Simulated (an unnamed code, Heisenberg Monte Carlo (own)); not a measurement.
# LaNiO3: checking a spin model with pencil and paper

Given the computed couplings of LaNiO3, work out by hand what they imply, and check the program's own numbers.

Calculated with the unnamed code; PBEsol with U = 6 eV on Ni d; plane-wave spin-polarised DFT, collinear, default PAW files, exchange couplings from one run's states.

In doubt: couplings from runs with rigid moments are approximate, which bears on exchange couplings and what follows from them.

## 1. Set-up

Symmetry: R-3c, No. 167, trigonal system. Conventional cell: a = 5.454 Å, b = 5.454 Å, c = 13.106 Å, α = 90.00°, β = 90.00°, γ = 120.00°. Nearest to La lie 12 O at 2.47 to 2.98 Å. Ni has 6 O at 1.93 Å nearest. O has 2 Ni at 1.93 Å and 4 La at 2.47 to 2.98 Å nearest. Farther neighbours and most contacts between anions are not listed.

## 2. Given

The input, input.yaml:

```yaml
crystal:
  lattice:
    - [2.7268, 1.574318714, 4.3687333333]
    - [-2.7268, 1.574318714, 4.3687333333]
    - [0.0, -3.1486374281, 4.3687333333]
  atoms:
    - { symbol: La, position: [0.25, 0.25, 0.25] }
    - { symbol: La, position: [0.75, 0.75, 0.75] }
    - { symbol: Ni, position: [0.0, 0.0, 0.0], spin: 1.2 }
    - { symbol: Ni, position: [0.5, 0.5, 0.5], spin: 1.2 }
    - { symbol: O, position: [0.7967, 0.7033, 0.25] }
    - { symbol: O, position: [0.25, 0.7967, 0.7033] }
    - { symbol: O, position: [0.7033, 0.25, 0.7967] }
    - { symbol: O, position: [0.2033, 0.2967, 0.75] }
    - { symbol: O, position: [0.75, 0.2033, 0.2967] }
    - { symbol: O, position: [0.2967, 0.75, 0.2033] }
magnetization:
  spin_polarized: true
kpoints:
  mp_grid: { grid: [8, 8, 8] }
  band_path:
    path:
      - [0.0, 0.0, 0.0]
      - [0.5, 0.5, 0.5]
      - [0.7467602303, 0.2532397697, 0.5]
      - [0.5, -0.2532397697, 0.2532397697]
      - [0.5, 0.0, 0.0]
      - [0.0, 0.0, 0.0]
      - [0.3766198849, -0.3766198849, 0.0]
    npoints: 11
hamiltonian:
  xc: pbesol
  hubbard:
    sites: [{ species: Ni, l: d, u_eff: 6.0, starting_ns: occupation_matrices }]
    projectors: ortho-atomic
scf:
  occupations: { method: fermi_dirac, width: 0.1 }
  lower_state_search: "off"
output:
  write_bands: true
  eigenstates:
    nscf_kmesh: { grid: [8, 8, 8] }
    top_band: c94
    exchange_couplings: { magnetic: [{ species: Ni }] }
checkpoint:
  read: ground.run
```

Command:

```console
$ dft run input.yaml --threads 8 --pin off --max-ram 16384MiB --backend cpu --events-out ev --progress --plain --runs-dir out
```

Numbers of over 12 decimals in the logs are rounded to 6 here.

Log:

```text
[...]
k-point 1 ↑: bands = [... 43 lower, 11.6831, 11.7031, 11.7558, 11.9901, 12.1497, 14.2464, 14.2627, 16.3803, ... 8 higher]
  k-point 2 ↑: bands = [... 43 lower, 11.5203, 11.6024, 11.6682, 12.1631, 12.2968, 13.8462, 13.8902, 16.5889, ... 8 higher]
  k-point 64 ↓: bands = [... 43 lower, 11.3790, 11.3790, 11.3790, 15.5600, 15.5600, 15.5600, 15.5600, 16.8745, ... 8 higher]
Occupation matrices written to <dir>
[key lines of the parts left out:]
SCF converged after 17 iterations
Magnetization: 2.0006 μB (48.0003 up, 45.9997 down)
Free energy (F): -27299.859394 eV
Fermi energy:    12.627333 eV
```

Elapsed: 12 min, on 8 threads of Arm Neoverse V2, shared host; peak memory 3.3 GiB.

This run about the ferromagnetic state, at constrained moments, gave the couplings below. The convention is E = −Σ J_ij e_i·e_j over ordered pairs of unit vectors, so every pair counts twice and J > 0 favours parallel moments. The Ni atoms that carry the moments see the same couplings, so one of them stands for all; s is +1 for neighbours whose moment is parallel in this state and −1 for opposed ones.

```
distance (Å)  neighbours z   s  J (meV)
        3.83             6  +1     28.1
        5.39             6  +1    -1.68
        5.45             6  +1    -1.96
        6.55             2  +1    0.196
        6.67             6  +1     0.19
        7.66             6  +1    0.104
        8.53            12  +1  -0.0146
```

Shells beyond 8.53 Å are left out: from this cut on the running sum stays, over the next shells, within 2.5 % of the sum out to 11.5 Å, so closeness to the program's value is partly built in; the exercise shows the formula.

## 3. The molecular field

Replace the neighbours of one spin by their thermal mean, ⟨e_j⟩ = s_j m ẑ. Since each pair enters the energy twice, the spin feels E = −h e_z with h = 2 J₀ m and J₀ = Σ z s J. A classical unit vector in this field has m = L(h/k_BT), and the Langevin function starts as L(x) ≈ x/3. A solution with m ≠ 0 first appears where 2 J₀/(3 k_BT) = 1.

| distance (Å) | z × s × J | term (meV) | running J₀ (meV) | 2 J₀/3k_B (K) |
| --- | --- | --- | --- | --- |
| 3.83 | 6 × (+1) × (28.1) | 169 | 169 | 1304 |
| 5.39 | 6 × (+1) × (-1.68) | -10.1 | 159 | 1226 |
| 5.45 | 6 × (+1) × (-1.96) | -11.8 | 147 | 1135 |
| 6.55 | 2 × (+1) × (0.196) | 0.392 | 147 | 1138 |
| 6.67 | 6 × (+1) × (0.19) | 1.14 | 148 | 1147 |
| 7.66 | 6 × (+1) × (0.104) | 0.624 | 149 | 1152 |
| 8.53 | 12 × (+1) × (-0.0146) | -0.175 | 149 | 1151 |

With k_B = 0.08617 meV/K: T = 2 × 148.7 / (3 × 0.08617) = 1151 K. The program, summing all shells, gives 1128 K.

## 4. A check against total energies

The energy of a collinear order is −Σ z s J a spin, with the signs s of that order. Summed by program over every pair out to 11.5 Å, against the free energies of self-consistent runs at a smearing of 0.1 eV (meV a magnetic atom, above «ferro ++»; q in fractions of the reciprocal vectors of the smallest cell):

| typed order | from the couplings | self-consistent | largest moment (μB) |
| --- | --- | --- | --- |
| antiferro q=(0,1/2,1/2) +−−+ | 83.8 | 115 | 1.18 |
| antiferro q=(1/2,1/2,1/2) +−+− | 147 | 143 | 1.15 |
| antiferro q=(0,1/2,1/2) +−+− | 190 | 241 | 1.12 |
| antiferro +− | 331 | 402 | 1.05 |

## 5. Results

| Property | Result |
| --- | --- |
| J₀ from the table | 149 meV |
| mean-field temperature by hand | 1151 K |
| mean-field temperature of the program | 1128 K |

In words: The table gives J₀ = 149 meV and a mean-field temperature of 1151 K, 2.1 % from the program's value. Summed by distance, the neighbours at 3.83 Å support the order most, with 169 meV. The negative terms, 3 of 7, work against the order and lower J₀ by 22.0 meV together. The couplings miss the energies of the other orders by up to 27 %; leaving out the last 1 Å of pairs moves the sums by up to 6.15 meV. Fluctuations lower the estimate: 663 K by Tyablikov, 738 K by Monte Carlo (own code), smoothed heat-capacity peak and 814 K by its susceptibility peak, against 1128 K in mean field.

**Limits.** Couplings at another state differ pair by pair by 40 % of their summed size (both at rigid moments); this tests the other formula, not the couplings tabled. In sibling runs with other settings (the kind of rotation, the functional, the Hubbard U and Hund's J; 5 of 5 at rigid moments) the mean-field temperature, where this order stays the lowest by its couplings, runs from 756 to 1104 K. This exercise is set only for crystals whose listed pairs give the program's mean-field value within 4 %, so that agreement is no test of the method. Temperatures are for classical spins of fixed length. The cell is a database entry; whether it is the phase that this substance takes at low temperature was not checked, so the results belong to this structure alone. Left out of this account: 1 Monte Carlo run that failed a check (kept pairs that miss the full mean field or do not join the spins in all directions, a cold end out of equilibrium, or a doubtful anisotropy). The program's own search for lower states was off in the run that this rests on. This state has no gap, for one spin at least. Whether the real crystal is a metal was not checked: correlation or a distortion that this level or cell lacks can open a gap in such compounds, and a U can create order in a metal.

[Logs and program files are shortened in this print: banners, set-up blocks, solver, clock and traceback lines can be left out without a mark of their own.]

[Logs are printed without paths, hosts, clocks, repeated set-up lines and the standing remarks that a program may print on its own settings, such as how far it seeks lower states.]

[Hosts, paths, dates, database ids (printed as entryN), source tags and the programs' standing remarks are cut or masked in the printed files.]

[Where a cell is said to come from a database of computed structures, the database is the Materials Project.]
